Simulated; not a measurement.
# Al2O3 (R-3c): W_Al, q = +2, part 2 of 2

One charge state (+2) of a substitutional impurity in Al2O3 (R-3c), run in a cell of 80 host atoms with 1 Al taken out and 1 W put in.

Plane-wave PAW DFT, PBEsol; relaxation and single points of a defect supercell at fixed charge in a uniform background.

So far: Set-up; Relaxation, PBEsol.

### 2. Relaxation, PBEsol (continued)

Level of this step: plane-wave PAW DFT, PBEsol; relaxation of all atoms of a defect supercell at fixed charge in a uniform background; PAW set soft_1.

Relaxation path:

```
step  energy less that of the first step (eV)  largest force component (eV/Å)
   1                                   0.0000                          3.1638
   2                                  -2.0667                          1.2602
   3                                  -2.5240                          3.0341
   4                                  -2.8768                          1.0310
   5                                  -2.5787                          3.6875
   6                                  -2.8745                          0.7981
   7                                  -3.0171                          0.1105
   8                                  -3.0199                          0.0741
   9                                  -3.0207                          0.0314
  10                                  -3.0210                          0.0139
```

Relaxation steps 5, 6 were tried and not accepted.

The atoms that moved most (Å, from the sites as typed, ahead of the random displacement, the mean shift of all atoms taken out):

```
atom      dx      dy      dz  length
 Al1   0.014  -0.009  -0.152   0.153
Al53   0.094  -0.082  -0.043   0.132
Al63  -0.004   0.112  -0.010   0.112
Al41   0.035   0.079   0.065   0.108
Al33  -0.092  -0.053  -0.002   0.106
 O26  -0.064   0.040   0.004   0.076
 O47  -0.019   0.065  -0.033   0.075
Al54   0.037  -0.035   0.054   0.075
```

The largest force component ends at 0.0139 eV/Å, within the tolerance of 0.02 eV/Å. The energy fell by 3.02 eV, counted from the randomly displaced start.

Neighbours of W2 at the end:

```
atom  distance (Å)
 O49         1.848
 O26         1.928
 O20         1.947
 O25         1.994
 O47         2.001
 O18         2.027
 Al1         2.791
Al63         2.893
Al53         2.909
Al33         2.931
```

### 3. Levels and charges at this geometry

Defect states can disperse in a cell of this size, so the energy is taken again at a 2×2×2 shifted mesh, on the relaxed structure. This run also reports how far each state near the gap is spread, and the spin density at the nuclei.

The sampling is now a 2×2×2 shifted mesh.

File qp2_M1.point/input.yaml:

```yaml
crystal:
  checkpoint: "../qp2_M1.relax.run"
  host: checkpoint
total_charge: 2
basis:
  ecutwfc: 420
  xc_grid: 2
hamiltonian:
  xc: pbesol
  pseudopotentials: { kind: paw, paw: { folder: soft_1 }, xc_functional: pbe }
kpoints:
  mp_grid: { grid: [2, 2, 2], shift: [0.5, 0.5, 0.5] }
magnetization:
  spin_polarized: true
  initial_magnetization: 1
  spin_locking: { lock_magnetization: hard }
scf:
  occupations: { method: fermi_dirac, width: 0.01 }
  max_iter: 60
output:
  forces: true
  eigenvalues: true
  charged_corrections:
    epsilon: [3.29, 3.29, 3.26]
    static_epsilon: [9.66, 9.66, 11.75]
    defect_position: [0.426023, 0.426023, 0.426023]
  eigenstates: { localisation: true }
  populations: true
  efg: {}
  band_densities: [{ bands: [v1, v1] }, { bands: [c1, c1] }]
  write_density: true
  write_potential: true
  volumetric_format: npy
checkpoint:
  read: "../qp2_M1.relax.run"
  write: "../qp2_M1.point.run"
  compress: false
  write_wavefunctions: false
  write_every: 100000
```

The run is started by

```
$ dft run input.yaml --threads 4 --pin off --max-ram 15073MiB --backend cpu --events-out ev --progress --plain --runs-dir out
```

Numbers of over 12 decimals in the logs are rounded to 6 here.

The program printed:

```text
[...]
crystal.checkpoint: the structure is that of <dir>, a `relax` run, at its step 10: its result, under pbesol at a charge of 2 e; 80 atoms read, 1 with a starting moment; crystal.structure_sha256 for this input is
W: output.efg is read without spin–orbit coupling, which moves field gradients at and beside such atoms by some per cent and up to a factor of two; PAW files take it under magnetization.noncollinear and magnetization.spin_orbit
[...]
Crystal: 80 atoms, lattice volume = 684.717 Å³
Basis set: ecut = 420 eV, 13355 PW (Γ), exchange–correlation on 144×144×144 points (8 copies of the dense FFT grid, shifted against one another)
Bands: 277, of which v1, the nominal top of the filled ones, is band 197 counted from 1 (196 counted from 0)
Symmetry: 1 space group operations
[...]
k-points: 4 of 8 (time reversal used)
[...]
Stability of the state it starts from, as read at its close in the collinear treatment: not read negative (Ritz values of 1 − χ₀K, real part plus size of imaginary part, from 0.82 to 1.1, by its mixing steps under no symmetry); [...]
Starting moments: Σ|m| = 1 μB on 1 of 80 sites; this step starts from the density that it was given
[...]
iter 1 solved again at ethr=2.46e-7 eV; its pass at ethr=3.10e-3 eV (dr2=9.66e-4 eV) is discarded
[...]
SCF iter   7: F=-53579.581218 eV  HF=-53579.581218 eV  |F-HF|=5.81e-9  |Δ(HF+E_count)|=  5.68e-10  Δρ=6.96e-7 (↑6.74e-7 ↓6.96e-7)  dr2=1.03e-8  dr2_m=8.89e-11  M=1.000 μB ∫|m|=1.093 μB  ethr=1.56e-11  ⟨swp⟩=7.4  Hψ=10483  notcnv=0
SCF 1 converged in 7 iterations: F = -53579.581218 eV  dr2 = 1.03e-8
[...]
SCF converged after 7 iterations
[...]
Magnetization: 1.0000 μB (197.0000 up, 196.0000 down)
Absolute magnetization: 1.0981 μB (∫|ρ↑−ρ↓|, with the PAW one-centre terms)
[...]
Per-site moments (μB) at R_I (Å): [(0.000176936, 0.744542), (0.364678, 0.762363), (3.973494253888548e-5, 0.766810), [... 77 left out ...]
Free energy (F): -53579.581218 eV
[...]
Internal energy: -53579.581205 eV  (E = F + TS)
E sigma→0 (E₀):  -53579.581211 eV
Entropy (-TS):   -0.000013 eV (-0.000 meV/atom)
Fermi energy:    10.721875 (↑ 10.721875, ↓ 9.474885) eV
[...]
--- Forces (eV/Å), atoms counted from 1 ---
  atom   1  Al    -0.00907726     0.00200779     0.00768929
  atom   2  W     -0.00794431    -0.01983684    -0.02469404
  [... 15 atoms left out ...]
  atom  18  O     -0.00492901     0.01406653     0.00091920
  [... 1 atom left out ...]
  atom  20  O     -0.00899058     0.00625721     0.00731900
  [... 4 atoms left out ...]
  atom  25  O      0.00285303     0.00417956    -0.00539904
  atom  26  O      0.00291415    -0.00129303     0.01384837
  [... 6 atoms left out ...]
  atom  33  Al     0.00296362     0.00871234     0.00392267
  [... 13 atoms left out ...]
  atom  47  O      0.00163282    -0.01093085    -0.00045811
  [... 1 atom left out ...]
  atom  49  O      0.01400809     0.00322696     0.01785441
  [... 13 atoms left out ...]
  atom  63  Al    -0.00180912    -0.00217554     0.00504545
  [... 17 atoms left out ...]
  max |Σ_I F_I| component: 1.83e-5 eV/Å
--- PAW observables at the nuclei: V_zz in 10²¹ V/m², potentials from the cell's mean, atoms counted from 1 ---
  atom   1  Al V_zz =    +2.487837   η = 0.0530   by run symmetry: allowed
            electrostatic potential = -1231.661586 V   contact ρ = 10082.209319 e/Å³   contact ρ_s (e/Å³): all electrons +0.001128, valence +0.001626
  atom   2  W  V_zz =   +26.315000   η = 0.2873   by run symmetry: allowed
[...]
atom  18  O  V_zz =    -4.884919   η = 0.0843   by run symmetry: allowed
[...]
atom  20  O  V_zz =    -4.720649   η = 0.7391   by run symmetry: allowed
[...]
atom  25  O  V_zz =    -4.079312   η = 0.1440   by run symmetry: allowed
[...]
atom  26  O  V_zz =    +2.777692   η = 0.8567   by run symmetry: allowed
[...]
atom  33  Al V_zz =    -1.086156   η = 0.2562   by run symmetry: allowed
[...]
atom  47  O  V_zz =    -3.832593   η = 0.5791   by run symmetry: allowed
[...]
atom  49  O  V_zz =    -2.854130   η = 0.8361   by run symmetry: allowed
[...]
atom  63  Al V_zz =    -0.949125   η = 0.3765   by run symmetry: allowed
[...]
F Makov-Payne    = n/a  (the rows are of the electrons' constant alone; dft place-levels tells what screens the charge)
[...]
--- Band table (eV; the first three rows and the last of 8) ---
[...]
[... further k-points left out ...]
--- Löwdin populations: 80 sites ---
  site symbol       q [e]    m [muB]
     0     Al      1.7320     0.0029
     1      W     12.2268     0.8211
  [... 15 atoms left out ...]
    17      O      6.6883     0.0322
  [... 1 atom left out ...]
    19      O      6.6545     0.0504
  [... 4 atoms left out ...]
    24      O      6.6717    -0.0070
    25      O      6.6372     0.0404
  [... 6 atoms left out ...]
    32     Al      1.7458     0.0003
  [... 13 atoms left out ...]
    46      O      6.6710     0.0169
  [... 1 atom left out ...]
    48      O      6.5771    -0.0116
  [... 13 atoms left out ...]
    62     Al      1.7509     0.0074
  [... 17 atoms left out ...]
  spilling = 0.007570 (of n_electrons = 393.000000)
--- Band densities, each state counted as filled ---
  window                                       electrons  max residual (eV)  cut levels
  bands: [v1, v1]                    1.000000 + 1.000000             4.5e-4           0
  bands: [c1, c1]                    1.000000 + 1.000000             2.5e-4           0
```

It took 3 min on 4 threads of Arm Neoverse V1, shared host; peak memory 4.1 GiB; 12 min of CPU time.

The column dr2 measures how far the density is from self-consistency, as an energy; F and HF (Harris–Foulkes) agree once it is small.

Under PBEsol at a 2×2×2 shifted mesh the largest force component on this structure is 0.02 eV/Å.

States next to the filling edge at the first k-point, on the run's own zero (eigenstates.tsv). The participation number counts the atoms that a state is spread over, of 80; bands count from 0.

```
spin  band  energy (eV)  occupation  participation  largest share on  share
down   190        7.601        1.00           30.7               O46   0.08
down   191        7.622        1.00           34.2               O56   0.07
down   192        7.635        1.00           31.2               O70   0.07
down   193        7.671        1.00           27.4               O19   0.06
down   194        7.794        1.00           43.1               O40   0.04
down   195        7.817        1.00           44.3               O37   0.04
down   196       11.142        0.00            2.8                W2   0.58
down   197       11.264        0.00            2.8                W2   0.58
down   198       11.625        0.00            2.6                W2   0.60
down   199       14.210        0.00           77.9               Al1   0.02
down   200       15.608        0.00            4.5                W2   0.44
  up   191        7.621        1.00           34.6               O56   0.06
  up   192        7.633        1.00           31.5               O70   0.07
  up   193        7.670        1.00           27.3               O19   0.06
  up   194        7.792        1.00           42.8               O40   0.04
  up   195        7.815        1.00           44.0               O68   0.04
  up   196       10.620        1.00            2.8                W2   0.58
  up   197       10.816        0.00            2.9                W2   0.57
  up   198       10.943        0.00            2.8                W2   0.57
  up   199       14.192        0.00           77.6               O18   0.02
  up   200       15.409        0.00            4.1                W2   0.46
  up   201       15.517        0.00            5.7                W2   0.39
```

Under PBEsol at the first k-point of a 2×2×2 shifted mesh, the highest filled state is spin up, spread over 3 of 80 atoms, and the lowest empty one, 0.20 eV above it, is spin up, spread over 3 of 80 atoms.

Löwdin populations of the atoms near the centre, and their excess over far atoms of the same element, which can also hold differences between inequivalent host sites (the log counts sites from 0):

```
atom  distance from the centre (Å)  electrons  excess
  W2                          0.04     12.227       -
 O49                          1.87      6.577  -0.190
 O20                          1.91      6.654  -0.112
 O26                          1.92      6.637  -0.129
 O25                          1.98      6.672  -0.095
 O47                          2.03      6.671  -0.096
 O18                          2.04      6.688  -0.078
 Al1                          2.81      1.732   0.004
```

The largest moments in the atoms' spheres: W2 0.36, O20 0.04, O26 0.04, O18 0.03, O47 0.02, O49 -0.01 μB.

Contact couplings A = (2/3) μ0 ge μB gN μN ρs / (2S h), for each element's most abundant magnetic isotope:

```
atom  isotope  distance from the centre (Å)  contact spin density (e/Å³)  A (MHz)
  W2     183W                          0.04                        -4.13   -115.3
Al63     27Al                          2.91                        0.167     28.9
Al21     27Al                          3.29                        0.142     24.5
Al34     27Al                          3.55                        0.125     21.6
Al14     27Al                          3.55                       0.0873     15.1
Al11     27Al                          3.29                       0.0512      8.9
Al44     27Al                          3.56                       0.0270      4.7
  O6      17O                          3.89                       0.0507     -4.6
 O18      17O                          2.04                       0.0364     -3.3
 O67      17O                          4.33                       0.0227     -2.0
```

Spin density in the ac plane at fractional y = 0.426, through the centre, with atoms of W and O and Al within 0.45 Å of it.

Values in e/Å³, 13 rows by 16 columns, each cell a mean:
```
0.00 0.00 0.00 0.00 0.00 0.00 0.00 0.00 0.00 0.00 0.00 0.00 0.00 0.00 0.00 0.00
0.00 0.00 0.00 0.00 0.00 0.00 0.00 0.00 0.00 0.00 0.00 0.00 0.00 0.00 0.00 0.00
0.00 0.00 0.00 0.00 0.00 0.00 0.00 0.00 0.00 0.00 0.00 0.00 0.00 0.00 0.00 0.00
0.00 0.00 0.00 0.01 0.01 0.00 0.00 0.00 0.00 0.00 0.00 0.00 0.00 0.00 0.00 0.00
0.00 0.00 0.00 0.01 0.07 0.01 0.00 0.00 0.00 0.00 0.00 0.00 0.00 0.00 0.00 0.00
0.00 0.00 0.00 0.00 0.01 0.02 0.00 0.00 0.00 0.00 0.00 0.00 0.00 0.00 0.00 0.00
0.00 0.00 0.00 0.00 0.02 0.12 0.10 0.02 0.01 0.00 0.00 0.00 0.00 0.00 0.00 0.00
0.00 0.00 0.00 0.00 0.00 0.01 0.06 0.10 0.03 0.00 0.00 0.00 0.00 0.00 0.00 0.00
0.00 0.00 0.00 0.00 0.00 0.00 0.01 0.08 0.16 0.03 0.00 0.00 0.00 0.00 0.00 0.00
0.00 0.00 0.00 0.00 0.00 0.00 0.00 0.00 0.02 0.02 0.00 0.00 0.00 0.00 0.00 0.00
0.00 0.00 0.00 0.00 0.00 0.00 0.00 0.00 0.03 0.01 0.00 0.00 0.00 0.00 0.00 0.00
0.00 0.00 0.00 0.00 0.00 0.00 0.00 0.00 0.00 0.01 0.00 0.00 0.00 0.00 0.00 0.00
0.00 0.00 0.00 0.00 0.00 0.00 0.00 0.00 0.00 0.00 0.00 0.00 0.00 0.00 0.00 0.00
```
Columns run along a (10.3 Å), rows up along c (10.3 Å). Atoms in or near the plane, at fractional coordinates: W at (0.43, 0.42), O at (0.03, 0.22), O at (0.28, 0.12), Al at (0.43, 0.92), O at (0.03, 0.72), O at (0.28, 0.63), Al at (0.93, 0.43), O at (0.53, 0.21), O at (0.78, 0.12), Al at (0.93, 0.93), O at (0.53, 0.72), O at (0.78, 0.62).

Valence density in the ac plane at fractional y = 0.426, through the centre, with atoms of W and O and Al within 0.45 Å of it. It is the smooth field of the valence electrons, not physical close to the nuclei.

Ten even steps from '0' (0.0 e/Å³) to '9' (5.5 e/Å³), each cell a mean:
```
00000000000000000000000000000
00000001100000000000011000000
00000001100000000000001100000
00000000000000000000000000000
00000000000000000000000000000
21000000000012210000000000012
63100012100002552000011100014
55200014630001353100025410002
12100003762000022100015741000
00000000232100000000001441000
00000000011100000000000011000
00000000012320000000000000000
00000000015985100000000000000
00000001113999510000011000000
00000001101489720000001100000
00000000000024420000000000000
00000000000001100000000000000
21000000000012210000000000012
63100011100003652000011100014
55200014530001474100025410002
12100003762000122100015741000
00000000242100000000001331000
00000000011000000000000011000
00000000000000000000000000000
```
Columns run along a (10.3 Å), rows up along c (10.3 Å). Atoms in or near the plane, at fractional coordinates: W at (0.43, 0.42), O at (0.03, 0.22), O at (0.28, 0.12), Al at (0.43, 0.92), O at (0.03, 0.72), O at (0.28, 0.63), Al at (0.93, 0.43), O at (0.53, 0.21), O at (0.78, 0.12), Al at (0.93, 0.93), O at (0.53, 0.72), O at (0.78, 0.62).

Electrostatic potential energy in the ac plane at fractional y = 0.426, through the centre, with atoms of W and O and Al within 0.45 Å of it. With pseudopotentials it is smooth inside the atoms' cores, unlike the true potential.

Values in eV, 13 rows by 16 columns, each cell a mean:
```
  6  13  13  11   9  -1   7   3   6  13  13  11   9  -1   7   3
 -2  11  12   8   5   6   0   3  -2  11  12   7   5   6   0   3
  5  11  12   7  -2   2   9   3   5  11  12   6  -4   2   9   3
-17   7  12   8  -5   3   9  -7 -16   8  13   9  -3   2   9  -7
 -3   2  10   8 -20 -14  11  11  -3   3   9   9 -20 -12  11  12
 14  12  11  11   6  -5   4  11  13  12  10  11   7  -3   8  13
 11  14  13  11   6 -17 -24 -13   8  13  13  12   9  -3   1   1
  1  12  12   9   6  -8 -26 -26 -13   9  12  10   8   3   5   8
  0  10  11   5   2   6  -5 -19 -15   6  11   6   0   5   4  -1
 -2  11  12   8  -1   2   9  -5  -3   9  12   9  -1  -3   7  -3
-20   0  11   7 -16  -1  11   0 -23   0  11   7 -15  -1   9   3
 11   9   9  11  -6 -14  10  14   9   7   9  11  -6 -13  11  13
 13  14  12  11  10   1   1   8  13  13  12  11  10   1   1   8
```
Columns run along a (10.3 Å; values clipped at the 3rd and 97th percentile), rows up along c (10.3 Å). Atoms in or near the plane, at fractional coordinates: W at (0.43, 0.42), O at (0.03, 0.22), O at (0.28, 0.12), Al at (0.43, 0.92), O at (0.03, 0.72), O at (0.28, 0.63), Al at (0.93, 0.43), O at (0.53, 0.21), O at (0.78, 0.12), Al at (0.93, 0.93), O at (0.53, 0.72), O at (0.78, 0.62).

From the caveats of place-levels on the PBEsol run of this state at a 2×2×2 shifted mesh, each cut to its opening words:

- charge +2 (1 μB): it parts from the run that its charge is read beside by 2 carriers, of which the mean alone is read, by its potential at epsilon [3.29, 3.29, 3.26], taken for [...]

### 4. Outcome

* charge: +2
* total moment: 1.00 μB, locked in the input
* energy gained in the first finished relaxation of this state as set up: 3.02 eV, from the randomly displaced start
* largest displacement from the ideal sites: 0.15 Å
* neighbours of W2: O 1.85, O 1.93, O 1.95, O 1.99, O 2.00, O 2.03 Å
* correction by place-levels, image charge and alignment (PBEsol): 1.60 eV
* move of W2 off its site: 0.03 Å
* highest filled state at the first k-point: spin up, spread over 3 of 80 atoms
* lowest empty state at the first k-point: 0.20 eV above it, spin up, spread over 3 of 80 atoms
* largest contact hyperfine coupling: -115 MHz (183W, W2)

In words: At charge +2 the cell relaxes by 3.02 eV from its start (a figure that depends in part on that start) in its first finished relaxation; after the last one (PBEsol) atoms stand up to 0.15 Å from the ideal sites; at the first k-point the highest filled state is spread over 3 of 80 atoms and the lowest empty one lies 0.20 eV above it. place-levels (PBEsol) holds charge +2 at 1 μB, and puts (+2/+1) at 2.40 eV above the valence top, with a gap of 6.04 eV. The energy fell by 3.021 eV from the randomly displaced start; against the sites as typed, Al1 ends farthest off, by 0.15 Å, once the mean shift is taken out. Against a neutral run at the same places, place-levels reads the difference in charge as narrow (1.14 Å where it is widest against the cell, wide from 1.36 Å); the carrier so read can be that of either run. What this leaves open: PBEsol makes the gap too small and tends to spread out bound carriers; spin–orbit coupling, which can matter with heavy atoms, is left out.

[Logs are printed without paths, hosts, clocks, repeated set-up lines and the standing remarks that a program may print on its own settings, such as how far it seeks lower states.]

[Hosts, paths, dates, database ids (printed as entryN), source tags and the programs' standing remarks are cut or masked in the printed files.]

[A defect's name tells the site on which it was built; relaxed atoms can leave that site.]

[For some hosts the program warned that the k-mesh of the response run may be too coarse for force constants and the static dielectric constant; such warnings are not shown here.]
